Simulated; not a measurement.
**Quasiparticle gap of NaTaO3 (Pnma)**

How far does one-shot GW move the LDA gap of NaTaO3 (Pnma)?

Program: an electronic-structure code. Level of theory: LDA, then G0W0 on it, plane waves, PAW. Results are calculated unless marked as measured.

## (1) Starting point

It takes space group Pnma (No. 62, orthorhombic). Conventional cell: a = 5.521 Å, b = 7.789 Å, c = 5.477 Å, α = 90.00°, β = 90.00°, γ = 90.00°. Nearest to Na lie 9 O at 2.42 to 2.94 Å. Nearest to Ta lie 6 O at 1.98 Å. Nearest to O lie 2 Ta at 1.98 Å and 3 Na at 2.42 to 2.94 Å. Nearest to O lie 2 Ta at 1.98 Å and 3 Na at 2.43 to 2.74 Å. Farther neighbours and most contacts between anions are not listed.

The cell and positions come from the Crystallography Open Database and are kept as given unless a step says otherwise. Spin-orbit coupling is left out unless a step names it. The default PAW set here is soft_2. Its files were made with PBE.

## (2) The LDA band structure

Levels along a band path and on the mesh show where this functional puts the band edges.

This step: DFT, LDA, plane waves, PAW.

The input, input.yaml:

```yaml
crystal:
  lattice:
    - [5.5212, 0.0, 0.0]
    - [0.0, 7.789, 0.0]
    - [0.0, 0.0, 5.4768]
  atoms:
    - { symbol: Na, position: [0.518, 0.25, 0.0023] }
    - { symbol: Na, position: [0.482, 0.75, 0.9977] }
    - { symbol: Na, position: [0.982, 0.75, 0.5023] }
    - { symbol: Na, position: [0.018, 0.25, 0.4977] }
    - { symbol: Ta, position: [0.0, 0.0, 0.0] }
    - { symbol: Ta, position: [0.0, 0.5, 0.0] }
    - { symbol: Ta, position: [0.5, 0.0, 0.5] }
    - { symbol: Ta, position: [0.5, 0.5, 0.5] }
    - { symbol: O, position: [0.9899, 0.25, 0.9384] }
    - { symbol: O, position: [0.0101, 0.75, 0.0616] }
    - { symbol: O, position: [0.5101, 0.75, 0.4384] }
    - { symbol: O, position: [0.4899, 0.25, 0.5616] }
    - { symbol: O, position: [0.2845, 0.031, 0.2143] }
    - { symbol: O, position: [0.7155, 0.531, 0.7857] }
    - { symbol: O, position: [0.2155, 0.969, 0.7143] }
    - { symbol: O, position: [0.7845, 0.469, 0.2857] }
    - { symbol: O, position: [0.7155, 0.969, 0.7857] }
    - { symbol: O, position: [0.2845, 0.469, 0.2143] }
    - { symbol: O, position: [0.7845, 0.031, 0.2857] }
    - { symbol: O, position: [0.2155, 0.531, 0.7143] }
kpoints:
  mp_grid: { grid: [4, 4, 4] }
  band_path:
    path:
      - [[0.0, 0.0, 0.0], [0.5, 0.0, 0.0], [0.5, 0.5, 0.0], [0.0, 0.5, 0.0], [0.0, 0.0, 0.0], [0.0, 0.0, 0.5], [0.5, 0.0, 0.5], [0.5, 0.5, 0.5], [0.0, 0.5, 0.5], [0.0, 0.0, 0.5]]
      - [[0.5, 0.0, 0.0], [0.5, 0.0, 0.5]]
      - [[0.0, 0.5, 0.0], [0.0, 0.5, 0.5]]
      - [[0.5, 0.5, 0.0], [0.5, 0.5, 0.5]]
    npoints: 10
hamiltonian:
  xc: lda
scf:
  occupations: { method: fermi_dirac, width: 0.02 }
  n_extra_bands: 10
output:
  eigenvalues: true
```

Command:

```
$ dft run input.yaml --threads 24 --pin off --max-ram 82944MiB --backend cuda --events-out ev --progress --plain --runs-dir out --devices 1 --max-vram 78GiB
```

Numbers of over 12 decimals in the logs are rounded to 6 here.

What it wrote:

```text
scf.n_extra_bands = 10 over 80 filled bands (N_el = 160.0): the run solves 90 bands
GPUs: using 1 of 1 available (devices: 1).
Engine: dft, aarch64-unknown-linux-gnu
Pseudopotentials: kind: paw
Pseudopotential: Na, paw, valence charge 9, recommended cutoff 420 eV (normal), Na.paw
Pseudopotential: Ta, paw, valence charge 13, recommended cutoff 420 eV (normal), Ta.paw
Pseudopotential: O, paw, valence charge 6, recommended cutoff 420 eV (normal), O.paw
Functional definition: SPW92
  exchange = slater_x
  correlation = pw_c
device memory: the entry about to start is reckoned to put 6.0 GiB on a device that reports 182.5 GiB free (of which the cap on the GPU budget leaves the run 78.0 GiB)
GPU FFT provider: cuFFT
GPU libraries: cuBLAS 13.8.1, cuFFT 12.4.0, cuSOLVER 12.3.2
GPU matrix products: emulated (plane waves: as basis.precision tells), large ones in fixed point in workspaces of 1.00 GiB
Crystal: 20 atoms, lattice volume = 235.528 Å³
Basis set: ecut = 420 eV, 4555 PW (Γ)
Bands: 90, of which v1, the nominal top of the filled ones, is band 80 counted from 1 (79 counted from 0)
Symmetry: 8 space group operations
Space group: Pnma (ITA 62), of the structure as read, at distance tolerance 6.2e-5 Å
k-points: 27 of 64
Non-local potential: Na, projectors of the file, l = 0: 3, l = 1: 2, l = 2: 1
Non-local potential: Ta, projectors of the file, l = 0: 3, l = 1: 2, l = 2: 2, l = 3: 1
Non-local potential: O, projectors of the file, l = 0: 2, l = 1: 2, l = 2: 1
PAW form: soft (Blöchl's): semilocal exchange-correlation on the pseudo side does not see the compensation charge
PAW frozen core: Na, regenerated for the run's functional, and the local potential with it (the file was generated under x = pbe(κ = 0.804, μ = 0.219515), c = pbe(β = 0.066725))
PAW frozen core: Ta, regenerated for the run's functional, and the local potential with it (the file was generated under x = pbe(κ = 0.804, μ = 0.219515), c = pbe(β = 0.066725))
PAW frozen core: O, regenerated for the run's functional, and the local potential with it (the file was generated under x = pbe(κ = 0.804, μ = 0.219515), c = pbe(β = 0.066725))
PAW one-centre angular grid: Na, 110 points (default); XC on 64 Gauss nodes
PAW one-centre angular grid: Ta, 590 points (default); XC on 64 Gauss nodes
PAW one-centre angular grid: O, 110 points (default); XC on 64 Gauss nodes
Initial density: superposition of atomic densities (neutral atoms: chi_scale 0, normalization atom), corrected by the library's trained network
Initial wavefunctions: pseudopotential atomic-orbital guess
GPU buffer pool allocated for 86400 grid points (all kernels)
GPU transforms: local potential and band sums: pruned to the plane-wave sphere, on 40×54×40
Functional: x = slater, c = lda
SCF iter   1: F=—  HF=-51284.306428 eV  |F-HF|=—  |Δ(HF+E_count)|=         —  Δρ=2.08e-2  dr2=9.57e-1  ethr=1.77e-3  ⟨swp⟩=6.0  Hψ=9741  notcnv=0
preconditioner: auto → Resta (q_TF=auto, 2.558 Å⁻¹)  ε∞=4.9  [insulator: Δε(μ)=2.254 eV  Ē_g=13.348 eV  σ=0.020 eV  W_gap=1.00  n_scr=62 (ndim 8)  ℏωp=26.5 eV  f_vac=0.021  D(μ)=0.00/eV (n_scr^D=0)  ε∞_Penn≈4.9]
SCF iter   2: F=—  HF=-51284.082428 eV  |F-HF|=—  |Δ(HF+E_count)|=   2.24e-1  Δρ=6.49e-3  dr2=4.70e-2  ethr=5.98e-4  ⟨swp⟩=2.3  Hψ=4251  notcnv=0
SCF iter   3: F=—  HF=-51284.070470 eV  |F-HF|=—  |Δ(HF+E_count)|=   1.20e-2  Δρ=2.28e-3  dr2=7.10e-3  ethr=2.94e-5  ⟨swp⟩=2.1  Hψ=3908  notcnv=0
SCF iter   4: F=—  HF=-51284.067936 eV  |F-HF|=—  |Δ(HF+E_count)|=   2.53e-3  Δρ=5.11e-4  dr2=5.60e-4  ethr=4.44e-6  ⟨swp⟩=2.0  Hψ=3893  notcnv=0
SCF iter   5: F=—  HF=-51284.068381 eV  |F-HF|=—  |Δ(HF+E_count)|=   4.46e-4  Δρ=1.08e-4  dr2=3.80e-5  ethr=3.50e-7  ⟨swp⟩=2.5  Hψ=4534  notcnv=0
SCF iter   6: F=—  HF=-51284.068300 eV  |F-HF|=—  |Δ(HF+E_count)|=   8.17e-5  Δρ=5.52e-5  dr2=6.33e-6  ethr=2.38e-8  ⟨swp⟩=2.0  Hψ=3360  notcnv=0
SCF iter   7: F=—  HF=-51284.068298 eV  |F-HF|=—  |Δ(HF+E_count)|=   1.28e-6  Δρ=2.38e-5  dr2=1.17e-6  ethr=3.95e-9  ⟨swp⟩=2.0  Hψ=3726  notcnv=0
SCF iter   8: F=-51284.068298 eV  HF=-51284.068298 eV  |F-HF|=3.87e-8  |Δ(HF+E_count)|=   2.50e-7  Δρ=5.48e-6  dr2=6.55e-8  ethr=6.25e-11  ⟨swp⟩=2.6  Hψ=7105  notcnv=0
SCF 1 converged in 8 iterations: F = -51284.068298 eV  dr2 = 6.55e-8
  greatest PAW one-centre occupation: 1.000 electrons in one spin orbital (limit 2), on the Ta atom at site 7 (counted from 0), in its partial waves of l = 0
device memory: the entry about to start is reckoned to put 23.8 GiB on a device that reports 182.4 GiB free (of which the cap on the GPU budget leaves the run 78.0 GiB)
NSCF: frozen V_eff on 124 k-points, pencils in batches of 32, up to order 396
SCF converged after 8 iterations
Free energy (F): -51284.068298 eV
Harris-Foulkes:  -51284.068298 eV  (|F-HF|=3.87e-8)
Internal energy: -51284.068298 eV  (E = F + TS)
E sigma→0 (E₀):  -51284.068298 eV
Fermi energy:    8.808134 eV
--- Per-component energies (eV) ---
  E_band       = -1602.102926
  E_kinetic    = 4030.230370
  E_local      = -11554.257884  (includes V_loc(G=0)·N_el)
  E_nonlocal   = 1144.877659
  E_hartree    = 3992.351232
  E_xc         = -1887.890179
  E_vxc        = -2130.896490  (∫ρ·V_xc dr)
  E_paw        = -35341.456006  (= ΣΔE_a)
  E_vpaw       = -1076.782217  (= ΣTr[D̂ρ^β])
  E_aug_tail   = 0.029808  (compensation charges beyond the density's cutoff)
  E_ewald      = -11670.715527
  E_core_change = 2.762229  (= ΣΔE_core)
  E_smearing   = -0.000000  (= −TS)
  E_closure    = 0.000000  (closes the sum)
  Σ components = -51284.068298   (vs F -51284.068298, Δ=0.00e0)
--- Band table (eV; the first three rows and the last of 27) ---
  k-point 0: bands = [... 76 lower, 7.3158, 7.3738, 7.4426, 7.5119, 10.1026, 10.1028, 10.1904, 10.2655, ... 6 higher]
  k-point 1: bands = [... 76 lower, 7.2866, 7.3283, 7.3639, 7.4688, 10.5679, 10.6127, 10.9265, 10.9945, ... 6 higher]
  k-point 2: bands = [... 76 lower, 7.0386, 7.0386, 7.1944, 7.1944, 11.5508, 11.5508, 11.5778, 11.5778, ... 6 higher]
  k-point 26: bands = [... 76 lower, 7.0919, 7.0919, 7.0919, 7.0919, 11.5557, 11.5557, 11.5557, 11.5557, ... 6 higher]
```

Wall time 2.3 s (1 × NVIDIA GB200 (shared by 2 runs) with 24 threads of Arm Neoverse V2, shared host); peak memory 1.1 GiB.

This step gave:

```yaml
filled_bands: 80
gap: 2.591 eV
valence_top_at: Γ
conduction_bottom_at: Γ
least_direct_gap: 2.591 eV
```

Over mesh and path the gap is 2.591 eV, direct, at k = Γ.

Electronic bands along the path, in eV, zero at the top of the highest nominally filled band:

```csv
point,band 77,band 78,band 79,band 80,band 81,band 82,band 83,band 84
Γ,-0.20,-0.14,-0.07,0.00,2.59,2.59,2.68,2.75
halfway,-0.22,-0.19,-0.15,-0.09,3.04,3.11,3.47,3.52
X,-0.45,-0.45,-0.42,-0.42,3.98,3.98,4.13,4.13
halfway,-0.44,-0.44,-0.40,-0.40,4.14,4.14,4.34,4.34
S,-0.44,-0.44,-0.44,-0.44,4.63,4.63,4.63,4.63
halfway,-0.42,-0.42,-0.18,-0.18,3.49,3.49,4.22,4.22
Y,-0.42,-0.42,-0.08,-0.08,2.70,2.70,3.96,3.96
halfway,-0.22,-0.10,-0.08,-0.07,2.69,2.70,3.04,3.10
Γ,-0.20,-0.14,-0.07,0.00,2.59,2.59,2.68,2.75
halfway,-0.23,-0.18,-0.15,-0.04,3.06,3.10,3.41,3.48
Z,-0.47,-0.47,-0.32,-0.32,4.04,4.04,4.07,4.07
halfway,-0.81,-0.81,-0.11,-0.11,3.13,3.13,4.73,4.73
U,-0.56,-0.56,-0.04,-0.04,2.67,2.67,4.86,4.86
halfway,-0.80,-0.80,-0.11,-0.11,3.13,3.13,4.73,4.73
R,-0.42,-0.42,-0.42,-0.42,4.04,4.04,4.04,4.04
halfway,-0.42,-0.42,-0.36,-0.36,4.24,4.24,4.24,4.24
T,-0.39,-0.39,-0.35,-0.35,4.66,4.66,4.66,4.66
halfway,-0.44,-0.44,-0.32,-0.32,4.20,4.20,4.28,4.28
Z,-0.47,-0.47,-0.32,-0.32,4.04,4.04,4.07,4.07
jump to X,-0.45,-0.45,-0.42,-0.42,3.98,3.98,4.13,4.13
halfway,-0.78,-0.78,-0.13,-0.13,3.13,3.13,4.72,4.72
U,-0.56,-0.56,-0.04,-0.04,2.67,2.67,4.86,4.86
jump to Y,-0.42,-0.42,-0.08,-0.08,2.70,2.70,3.96,3.96
halfway,-0.40,-0.40,-0.16,-0.16,3.45,3.45,4.13,4.13
T,-0.39,-0.39,-0.35,-0.35,4.66,4.66,4.66,4.66
jump to S,-0.44,-0.44,-0.44,-0.44,4.63,4.63,4.63,4.63
```

## (3) G0W0 on the 2×2×2 mesh

G0W0 replaces the xc potential by a self-energy built once from the orbitals of the start. Levels are corrected in the window of bands that the input names, at points of the mesh.

This step: G0W0 on LDA, plane waves, PAW.

input.yaml, the sections that differ from step 2:

```yaml
kpoints:
  mp_grid: { grid: [2, 2, 2] }
scf:
  occupations: { method: fixed }
gw:
  n_empty_bands: 982
  ecut_chi: 150.0
  qp_bands: [v4, c4]
  qp_kpoints: band_edges
  screening: { model: contour_deformation }
# crystal, hamiltonian: as in step 2
# output: removed
```

What it wrote:

```text
GPUs: using 1 of 1 available (devices: 1).
[...]
Crystal: 20 atoms, lattice volume = 235.528 Å³
Basis set: ecut = 420 eV, 4555 PW (Γ)
Bands: 100, of which v1, the nominal top of the filled ones, is band 80 counted from 1 (79 counted from 0)
Symmetry: 8 space group operations
[...]
k-points: 8
[...]
SCF iter   1: F=—  HF=-51284.005589 eV  |F-HF|=—  |Δ(HF+E_count)|=         —  Δρ=1.86e-2  dr2=7.44e-1  ethr=1.77e-3  ⟨swp⟩=4.6  Hψ=2744  notcnv=0  defer=134
[...]
SCF iter   8: F=-51283.810646 eV  HF=-51283.810646 eV  |F-HF|=6.48e-9  |Δ(HF+E_count)|=   2.28e-7  Δρ=2.21e-6  dr2=1.58e-8  ethr=6.25e-11  ⟨swp⟩=10.9  Hψ=3271  notcnv=0
SCF 1 converged in 8 iterations: F = -51283.810646 eV  dr2 = 1.58e-8
[...]
NSCF: frozen V_eff on 8 k-points
[...]
SCF converged after 8 iterations
[...]
0    84     10.2408   -12.9687    -4.9935   -19.0141  0.7855    11.3112    11.2927  root
     1    77      7.0684   -25.6056     4.6542   -20.4601  0.7219     6.5719     6.5770  root
     1    78      7.0684   -25.6056     4.6542   -20.4601  0.7219     6.5719     6.5770  root
     1    79      7.2104   -25.5550     4.5740   -20.5261  0.7229     6.7514     6.7556  root
     1    80      7.2104   -25.5550     4.5740   -20.5261  0.7229     6.7514     6.7556  root
     1    81     11.5365   -14.5195    -4.7519   -20.3236  0.7671    12.6104    12.5887  root
     1    82     11.5365   -14.5195    -4.7519   -20.3236  0.7671    12.6104    12.5887  root
     1    83     11.5655   -14.6885    -4.6886   -20.4261  0.7656    12.6359    12.6145  root
     1    84     11.5655   -14.6885    -4.6886   -20.4261  0.7656    12.6359    12.6145  root
     2    77      7.1071   -25.4153     4.5467   -20.4118  0.7227     6.6460     6.6502  root
     2    78      7.1071   -25.4153     4.5467   -20.4118  0.7227     6.6460     6.6502  root
     2    79      7.4640   -25.9292     4.6408   -20.8319  0.7243     7.0034     7.0075  root
     2    80      7.4640   -25.9292     4.6408   -20.8319  0.7243     7.0034     7.0075  root
     2    81     10.1837   -12.8632    -4.9979   -18.9125  0.7852    11.2537    11.2350  root
     2    82     10.1837   -12.8632    -4.9979   -18.9125  0.7852    11.2537    11.2350  root
     2    83     11.4555   -14.3898    -4.7003   -20.1301  0.7676    12.5170    12.4955  root
     2    84     11.4555   -14.3898    -4.7003   -20.1301  0.7676    12.5170    12.4955  root
     3    77      7.1510   -25.7144     4.6372   -20.6011  0.7223     6.6703     6.6750  root
     3    78      7.1510   -25.7144     4.6372   -20.6011  0.7223     6.6703     6.6750  root
     3    79      7.1749   -25.6198     4.5714   -20.5909  0.7227     6.7132     6.7174  root
     3    80      7.1749   -25.6198     4.5714   -20.5909  0.7227     6.7132     6.7174  root
     3    81     12.1552   -13.5876    -5.1609   -19.8205  0.7648    13.2506    13.2271  root
     3    82     12.1552   -13.5876    -5.1609   -19.8205  0.7648    13.2506    13.2271  root
     3    83     12.1572   -13.5973    -5.1624   -19.8323  0.7647    13.2532    13.2298  root
     3    84     12.1572   -13.5973    -5.1624   -19.8323  0.7647    13.2532    13.2298  root
     4    77      7.0832   -25.5622     4.6092   -20.4872  0.7227     6.6130     6.6175  root
     4    78      7.0832   -25.5622     4.6092   -20.4872  0.7227     6.6130     6.6175  root
     4    79      7.1106   -25.4753     4.5846   -20.4252  0.7223     6.6406     6.6450  root
     4    80      7.1106   -25.4753     4.5846   -20.4252  0.7223     6.6406     6.6450  root
     4    81     11.4821   -14.4981    -4.7059   -20.2465  0.7675    12.5454    12.5246  root
     4    82     11.4821   -14.4981    -4.7059   -20.2465  0.7675    12.5454    12.5246  root
     4    83     11.6283   -14.6849    -4.7584   -20.5048  0.7650    12.7117    12.6897  root
     4    84     11.6283   -14.6849    -4.7584   -20.5048  0.7650    12.7117    12.6897  root
     5    77      6.9664   -26.4588     4.4983   -21.4885  0.7322     6.4902     6.4945  root
     5    78      6.9664   -26.4588     4.4983   -21.4885  0.7322     6.4902     6.4945  root
     5    79      7.4841   -25.8787     4.5658   -20.8867  0.7248     7.0544     7.0579  root
     5    80      7.4841   -25.8787     4.5658   -20.8867  0.7248     7.0544     7.0579  root
     5    81     10.1640   -13.0472    -4.8616   -18.9330  0.7887    11.2047    11.1883  root
     5    82     10.1640   -13.0472    -4.8616   -18.9330  0.7887    11.2047    11.1883  root
     5    83     12.3593   -15.2117    -4.9122   -21.2355  0.7527    13.4967    13.4708  root
[...]
6    81     12.1251   -13.4893    -5.1442   -19.6974  0.7657    13.2120    13.1890  root
     6    82     12.1251   -13.4893    -5.1442   -19.6974  0.7657    13.2120    13.1890  root
     6    83     12.1251   -13.4893    -5.1442   -19.6974  0.7657    13.2120    13.1890  root
     6    84     12.1251   -13.4893    -5.1442   -19.6974  0.7657    13.2120    13.1890  root
     7    77      7.1045   -25.4871     4.5747   -20.4530  0.7228     6.6408     6.6451  root
     7    78      7.1045   -25.4871     4.5747   -20.4530  0.7228     6.6408     6.6451  root
     7    79      7.1045   -25.4871     4.5747   -20.4530  0.7228     6.6408     6.6451  root
     7    80      7.1045   -25.4871     4.5747   -20.4530  0.7228     6.6408     6.6451  root
     7    81     11.5375   -14.6029    -4.7433   -20.3941  0.7655    12.6077    12.5853  root
     7    82     11.5375   -14.6029    -4.7433   -20.3941  0.7655    12.6077    12.5853  root
     7    83     11.5375   -14.6029    -4.7433   -20.3941  0.7655    12.6077    12.5853  root
     7    84     11.5375   -14.6029    -4.7433   -20.3941  0.7655    12.6077    12.5853  root
```

It took 14 s on 1 × NVIDIA GB200 (shared by 2 runs) with 24 threads; peak memory 3 GiB; 42 s of CPU time.

This step gave:

| Property | Result |
| --- | --- |
| bands summed | 1062 |
| RPA ε∞ on this mesh (eigenvalues) | 5.620, 6.143, 6.425 |
| plane waves in the screening matrix | 999 |
| q-points in the mesh | 8 |
| G0W0 gap over the corrected points | 3.987 eV |
| k of the valence top | 0, 0, 0 |
| k of the conduction bottom | 0, 0, 0 |
| starting gap on the mesh | 2.554 eV |
| Z at the valence top | 0.7251 |
| Z at the conduction bottom | 0.7880 |
| least direct G0W0 gap over the corrected points | 3.987 eV |

Over all 8 irreducible mesh points the G0W0 gap is 3.987 eV, direct, at k = Γ. The LDA gap of this run on the mesh is 2.554 eV. The two states that bound the G0W0 gap lie that far apart at the start, so the correction of the gap is 3.987 − 2.554 = +1.433 eV. The start of this run differs from the step before in mesh (4×4×4 and 2×2×2).

Labels follow the order of the start: v1 is the top filled band, c1 the lowest empty one; levels that stay degenerate share a row, the window can cut a multiplet, doubted levels are not marked in this list, bands outside the window were not corrected, and the list may be a part of the corrected levels. The levels before and after the correction (eV, zero at the valence-band top of each column):

```csv
,conduction bottom,valence top
Kohn-Sham,2.55,0.00
G0W0,3.99,0.00
```

```csv
,level,occupation,energy (eV)
Kohn-Sham,Γ v4,2,-0.192
Kohn-Sham,Γ v3,2,-0.120
Kohn-Sham,Γ v2,2,-0.056
Kohn-Sham,Γ v1,2,0.000
Kohn-Sham,Γ c1,0,2.554
Kohn-Sham,Γ c2,0,2.555
Kohn-Sham,Γ c3,0,2.640
Kohn-Sham,Γ c4,0,2.714
G0W0,Γ v4,2,-0.205
G0W0,Γ v3,2,-0.148
G0W0,Γ v2,2,-0.080
G0W0,Γ v1,2,0.000
G0W0,Γ c1,0,3.993
G0W0,Γ c2,0,3.987
G0W0,Γ c3,0,4.105
G0W0,Γ c4,0,4.189
```

The parts of the quasiparticle energy for the two states that bound the G0W0 gap, in eV on the run's own scale (QP = start + Σx + Σc − Vxc, with Σc at the quasiparticle energy):

```csv
edge,k,band,start,Σx,Σc,Vxc,Z,QP
valence top,Γ,80,7.527,−25.841,4.541,−20.877,0.725,7.103
conduction bottom,Γ,82,10.081,−13.020,−4.772,−18.801,0.788,11.090
```

(Part 1 of 2 ends here.)

[Paths, hosts, dates, memory and timing lines, banners, echoed tables and standing remarks are left out of the program output.]

[Logs are printed without paths, hosts, clocks, repeated set-up lines and the standing remarks that a program may print on its own settings, such as how far it seeks lower states.]

[Runs of the session that timed out or met a known fault of the program may be left out.]

[Cells called generated may have been cut or substituted from an entry of the Crystallography Open Database or the Materials Project.]

[Hosts, paths, dates, database ids (printed as entryN), source tags and the programs' standing remarks are cut or masked in the printed files.]

[Where an RPA ε∞ is given, it is that of the G0W0 mesh and is not shown converged in it. Names of k-points follow the symmetry that the program found, which can be lower than the space group named. Band edges on a path are those of the sampled points; other points can move an edge, and change direct to indirect where valleys lie close.]

[Hybrid gaps are those of their k-mesh and are not shown converged in it.]
